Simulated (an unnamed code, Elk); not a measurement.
# WSeS (model structure): what the settings do to the optical spectrum

Settings are changed, step by step, from a base run on WSeS (model structure). The structure is a model built here, which may or may not match a known phase. The cell is first relaxed with the unnamed code.

Method: DFT, PBE, all-electron APW+lo, Dirac cores, scalar-relativistic bands, independent-particle optical response without local fields, in Elk 11.2.3 (patched build).

## Step 1: The starting structure

The cell holds 3 atoms: 1 W, 1 Se and 1 S. Cell: a = 3.295 Å, b = 3.295 Å, c = 30.277 Å, α = 90.0°, β = 90.0°, γ = 120.0°. The S of the upper face replaced by Se in a single layer of WS2. Vacuum lies along c. The height across the vacuum is the one that the program set for its solve, not the one typed.

## Step 2: Relaxation

Spectra hang on bond lengths, so the cell is first brought to its minimum.

This step: DFT, PBE, plane-wave PAW, default files, scalar-relativistic, relaxation (unnamed code).

The input, input.yaml:

```yaml
crystal:
  lattice:
    - [3.2954032283, -2.9e-09, 0.0]
    - [-1.6477016117, 2.8539029129, 0.0]
    - [0.0, 0.0, 19.125]
  atoms:
    - { symbol: W, position: [0.0, 0.0, 0.5] }
    - { symbol: Se, position: [0.3333333333, 0.6666666667, 0.58466425] }
    - { symbol: S, position: [0.3333333333, 0.6666666667, 0.41533575] }
  periodic: [true, true, false]
kpoints:
  mp_grid: { grid: [8, 8, 1] }
scf:
  occupations: { method: fermi_dirac, width: 0.05 }
hamiltonian:
  xc: pbe
output:
  forces: true
  stress: true
relax:
  f_tol: 0.02
  max_steps: 50
  cell: {}
```

Launch:

```bash
> dft run input.yaml --threads 4 --pin off --max-ram 8192MiB --backend cpu --events-out ev --progress --plain --runs-dir out
```

Numbers of over 12 decimals in the logs are rounded to 6 here.

What it wrote:

```text
[...]
F+E_penalty+E_count = -16758.01814405 eV   max|allowed force component| = 4.699e-3 eV/Å   (the final SCF, on the basis selected at the relaxed cell)
  cell:  # Å, volume = 277.2810 Å³
    - [3.251919, -2.8267095678024446e-9, 0]
    - [-1.625959, 2.816244, 0]
    - [0, 0, 30.276815125]
  atoms:
    - { symbol: W, position: [-1.4171111916742742e-18, -3.8702515140108435e-17, 0.313901] }
    - { symbol: Se, position: [0.333333, 0.666667, 0.370481] }
    - { symbol: S, position: [0.333333, 0.666667, 0.263124] }
[key lines of the parts left out:]
SCF converged after 7 iterations
Free energy (F): -16758.018144 eV
Fermi energy:    -4.541011 eV
P = ½ c Tr σ = 0.0280 N/m
```

The job ended after 8 s (4 threads of Arm Neoverse V2, shared host; peak memory 0.55 GiB).

With the open boundary the program solves in a cell lengthened to 30.3 Å along the normal; volumes below are of that cell.

Step by step:

| step | energy less that of the first step (eV) | largest force component (eV/Å) | volume (Å³) |
| --- | --- | --- | --- |
| 1 | 0.0000 | 2.4901 | 284.75 |
| 2 | -0.0757 | 1.6489 | 275.51 |
| 3 | -0.1256 | 0.0878 | 278.00 |
| 4 | -0.1261 | 0.0451 | 277.47 |
| 5 | -0.1262 | 0.0048 | 277.28 |
| 6* | -0.1259 | 0.0047 | 277.28 |

Relaxation steps marked * repeat the geometry before them on a plane-wave basis chosen anew for their cell, so energy and pressure can jump there.

Forces are held to the 6 operations that the run works with; a distortion that breaks them can't arise in this run.

| cell as run | before | after | change |
| --- | --- | --- | --- |
| a (Å) | 3.295 | 3.252 | -1.3 % |
| b (Å) | 3.295 | 3.252 | -1.3 % |

The atoms that moved most (Å, along periodic axes as changes of fractional coordinates times the final cell, across vacuum about the mean position):

| atom | dx | dy | dz | length |
| --- | --- | --- | --- | --- |
| W1 | 0.000 | 0.000 | -0.059 | 0.059 |
| Se2 | 0.000 | 0.000 | 0.035 | 0.035 |
| S3 | 0.000 | 0.000 | 0.023 | 0.023 |

The relaxed structure:

```xyz
3
Lattice="3.2519 0.0000 0.0000 -1.6260 2.8162 0.0000 0.0000 0.0000 30.2768" Properties=species:S:1:pos:R:3
W     0.0000    0.0000    9.5039
Se    0.0000    1.8775   11.2170
S     0.0000    1.8775    7.9666
```

The relaxation ends with a largest force component of 0.0047 eV/Å.

## Step 3: Ground state

The self-consistent density comes first; it also tells whether there is a gap, which decides the occupations and the need for a Drude term.

This step: DFT, PBE, all-electron APW+lo, Dirac cores, scalar-relativistic bands, ground state (Elk 11.2.3 (patched build)).

The cell differs from the one that the last finished run ended in (c 30.277 → 19.125 Å).

The input, elk.in:

```
tasks
  0
  120

xctype
  20

nempty
  30

lorbcnd
  .true.

rgkmax
  7.0

swidth
  0.0018375

maxscl
  100

epsengy
  1e-05

sppath
  './'

avec
  6.145235707119 -0.000000005264 0.000000000000
  -3.072617849000 5.321930237240 0.000000000000
  0.000000000000 0.000000000000 36.141012133468

atoms
  3
  'W.in'
  1
  1.000000000000 1.000000000000 0.495406683100   0.000 0.000 0.000
  'Se.in'
  1
  0.333333333333 0.666666666667 0.584978625400   0.000 0.000 0.000
  'S.in'
  1
  0.333333333333 0.666666666667 0.415021374600   0.000 0.000 0.000

ngridk
  20 20 1
```

Launch:

```bash
> OMP_NUM_THREADS=4 elk
```

What it wrote:

```text
┌─────────────────────────┐
│ Elk code version 11.2.3 │
└─────────────────────────┘

All units are atomic (Hartree, Bohr, etc.)

┌─────────────────────────────────────────────────┐
│ Ground-state run starting from atomic densities │
└─────────────────────────────────────────────────┘

Lattice vectors :
   6.145235707     -0.5264000000E-08   0.000000000
  -3.072617849       5.321930237       0.000000000
   0.000000000       0.000000000       36.14101213

Reciprocal lattice vectors :
   1.022448220      0.5903107539      -0.000000000
[...]
species : 2 (Se)
   atom 1                    :    31.94773480     (  0.2264149307E-03)
  species : 3 (S)
   atom 1                    :    14.27414815     (  0.1401348820E-03)
 total in muffin-tins        :    117.9614687
 total calculated charge     :    123.9976864
 total charge                :    124.0000000
 error                       :   0.2313575641E-02

┌──────────────────────────────┐
│ Self-consistent loop stopped │
└──────────────────────────────┘

Warning : core states of species 2 leak from the muffin-tin :   0.2264149307E-03

Warning : core states of species 3 leak from the muffin-tin :   0.1401348820E-03

Wrote STATE.OUT
[key lines of the parts left out:]
total energy                :     -18995.633638762
```

This step gave:

* total energy: -18996 Ha
* Fermi energy: -0.2736 eV
* DOS at the Fermi level: 4.60e-8 states/eV/cell
* gap on the k-mesh: 1.771 eV
* direct gap on the mesh: 1.771 eV

There is a gap, 1.77 eV on this mesh (points off the mesh can give less), so no carriers' term is needed.

## Step 4: Independent particles

The spectrum is a sum over vertical transitions between filled and empty bands at the fixed density, so many empty bands are needed.

This step: DFT, PBE, all-electron APW+lo, Dirac cores, scalar-relativistic bands, independent-particle optical response without local fields (Elk 11.2.3 (patched build)).

elk.in: that of step 3 with these lines changed.

```diff
@@ -1,4 +1,7 @@
 tasks
-  0
-  120
+  121
+
+optcomp
+  1 1
+  3 3
 
@@ -17,9 +20,7 @@
 swidth
-  0.0018375
+  0.0036749
 
-maxscl
-  100
-
-epsengy
-  1e-05
+wplot
+  400 100 0
+  0.0 0.55124
```

Launch:

```bash
> OMP_NUM_THREADS=4 elk
```

What it wrote:

```text
┌─────────────────────────────────┐
│ Elk code version 11.2.3 started │
└─────────────────────────────────┘

Info(readinput): the functional depends on the density's gradient
 muffin-tin radial points multiplied by    2.00000
 (not where nrmtscf is given)

┌────────────────────┐
│ Current task : 121 │
└────────────────────┘
Info(checkmt): changed muffin-tin radius of species 1 (W) from   2.8000 to   2.4390
Info(checkmt): changed muffin-tin radius of species 2 (Se) from   2.4000 to   2.1936
Info(checkmt): changed muffin-tin radius of species 3 (S) from   2.2000 to   2.0966

Info(findsymcrys): atomic basis shift (lattice) :
   0.000000000       0.000000000      0.5045933169
See GEOMETRY.OUT for new atomic positions

Info(dielectric):
 dielectric tensor written to EPSILON_ij.OUT
 optical conductivity written to SIGMA_ij.OUT
 for components
  i = 1, j = 1
  i = 3, j = 3

┌──────────────────┐
│ Elk code stopped │
└──────────────────┘
```

This step gave:

```
static polarisability along x : 7.126 Å
strongest absorbance peak     : 4.057 eV
peak absorbance               : 19.13 %
```

The absorbance of the free sheet, E ∥ x has structure finer than the step of the table below, so its rows give means over 0.5 eV, whole bins alone (the curve runs from 0 to 15.0 eV). Peaks (eV: height): 3.08: 18.0, 4.05: 19.1, 5.25: 17.6, 10.72: 14.0.

Values under the direct gap are tails of Lorentzian lines. Table of absorbance of the free sheet, E ∥ x by photon energy; means over each step:

| photon energy (eV) | absorbance of the free sheet, E ∥ x (%) |
| --- | --- |
| 0.5 | 0.0253 |
| 1.0 | 0.131 |
| 1.5 | 1.01 |
| 2.0 | 4.38 |
| 2.5 | 10.8 |
| 3.0 | 16.2 |
| 3.5 | 15.1 |
| 4.0 | 17.3 |
| 4.5 | 16.1 |
| 5.0 | 14.4 |
| 5.5 | 16.3 |
| 6.0 | 15.1 |
| 6.5 | 15.8 |
| 7.0 | 14.4 |
| 7.5 | 9.88 |
| 8.0 | 10.6 |
| 8.5 | 9.36 |
| 9.0 | 10.2 |
| 9.5 | 11.5 |
| 10.0 | 12.1 |
| 10.5 | 12.7 |
| 11.0 | 13.0 |
| 11.5 | 11.8 |
| 12.0 | 10.5 |
| 12.5 | 10.4 |
| 13.0 | 9.32 |
| 13.5 | 7.82 |
| 14.0 | 7.67 |
| 14.5 | 7.55 |

## Step 5: RPA with local fields

The induced potential is part of this response.

This step: DFT, PBE, all-electron APW+lo, Dirac cores, scalar-relativistic bands, RPA, optical limit (Elk 11.2.3 (patched build)).

elk.in: that of step 4 with these lines changed.

```diff
@@ -1,3 +1,9 @@
 tasks
-  121
+  320
+
+fxctype
+  1
+
+gmaxrf
+  2.2
```

Launch:

```bash
> OMP_NUM_THREADS=4 elk
```

What it wrote:

```text
┌─────────────────────────────────┐
│ Elk code version 11.2.3 started │
└─────────────────────────────────┘

Info(readinput): the functional depends on the density's gradient
 muffin-tin radial points multiplied by    2.00000
 (not where nrmtscf is given)

┌────────────────────┐
│ Current task : 320 │
└────────────────────┘
Info(checkmt): changed muffin-tin radius of species 1 (W) from   2.8000 to   2.4390
Info(checkmt): changed muffin-tin radius of species 2 (Se) from   2.4000 to   2.1936
Info(checkmt): changed muffin-tin radius of species 3 (S) from   2.2000 to   2.0966

Info(findsymcrys): atomic basis shift (lattice) :
   0.000000000       0.000000000      0.5045933169
See GEOMETRY.OUT for new atomic positions
```

The run was cut off at its time limit.

## Step 6: Loss at finite momentum

At finite momentum transfer the loss function −Im 1/ε shows plasmons and single-particle transitions.

This step: DFT, PBE, all-electron APW+lo, Dirac cores, scalar-relativistic bands, RPA, finite momentum transfer (Elk 11.2.3 (patched build)).

elk.in: that of step 5 with these lines changed.

```diff
@@ -9,5 +9,4 @@
 
-optcomp
-  1 1
-  3 3
+vecql
+  0.250000000000 0.000000000000 0.000000000000
 
@@ -30,3 +29,3 @@
   400 100 0
-  0.0 0.55124
+  0.0 1.10248
```

Launch:

```bash
> OMP_NUM_THREADS=4 elk
```

What it wrote:

```text
┌─────────────────────────────────┐
│ Elk code version 11.2.3 started │
└─────────────────────────────────┘

Info(readinput): the functional depends on the density's gradient
 muffin-tin radial points multiplied by    2.00000
 (not where nrmtscf is given)

┌────────────────────┐
│ Current task : 320 │
└────────────────────┘
Info(checkmt): changed muffin-tin radius of species 1 (W) from   2.8000 to   2.4390
Info(checkmt): changed muffin-tin radius of species 2 (Se) from   2.4000 to   2.1936
Info(checkmt): changed muffin-tin radius of species 3 (S) from   2.2000 to   2.0966

Info(findsymcrys): atomic basis shift (lattice) :
   0.000000000       0.000000000      0.5045933169
See GEOMETRY.OUT for new atomic positions
```

The run was cut off at its time limit.

## Step 7: Outcome

| Item | Value |
| --- | --- |
| static polarisability along x | 7.13 Å |
| strongest absorbance peak | 4.06 eV |
| peak absorbance | 19.1 % |

**Reading.** In the base run the highest peak of the absorbance is 19.1 % of normally incident light, at 4.06 eV (E ∥ x, up to 15 eV). Excitons and phonon-assisted transitions are missing, and so are local fields; PBE gaps are as a rule too small, which pulls the onset down and the polarisability up. Spin-orbit coupling is left out although heavy atoms are present. The sum runs over mesh points, so small or evenly spaced maxima can still be ripples of the mesh. In the base run the cell is 19.1 Å high, and the in-plane polarisability is (ε − 1) times that height over 4π; a run in another cell uses its own height. The mesh misses the corner K of the hexagonal zone, so gaps read from it can be too wide where band edges lie there. Besides steps told in other documents, this task had 3 steps that ran out of time; those not told in a step above aren't shown.

[Machine, clock and banner lines and Python warnings are left out of the logs.]

[Logs are printed without paths, hosts, clocks, repeated set-up lines and the standing remarks that a program may print on its own settings, such as how far it seeks lower states.]

[Hosts, paths, dates, database ids (printed as entryN), source tags and the programs' standing remarks are cut or masked in the printed files.]
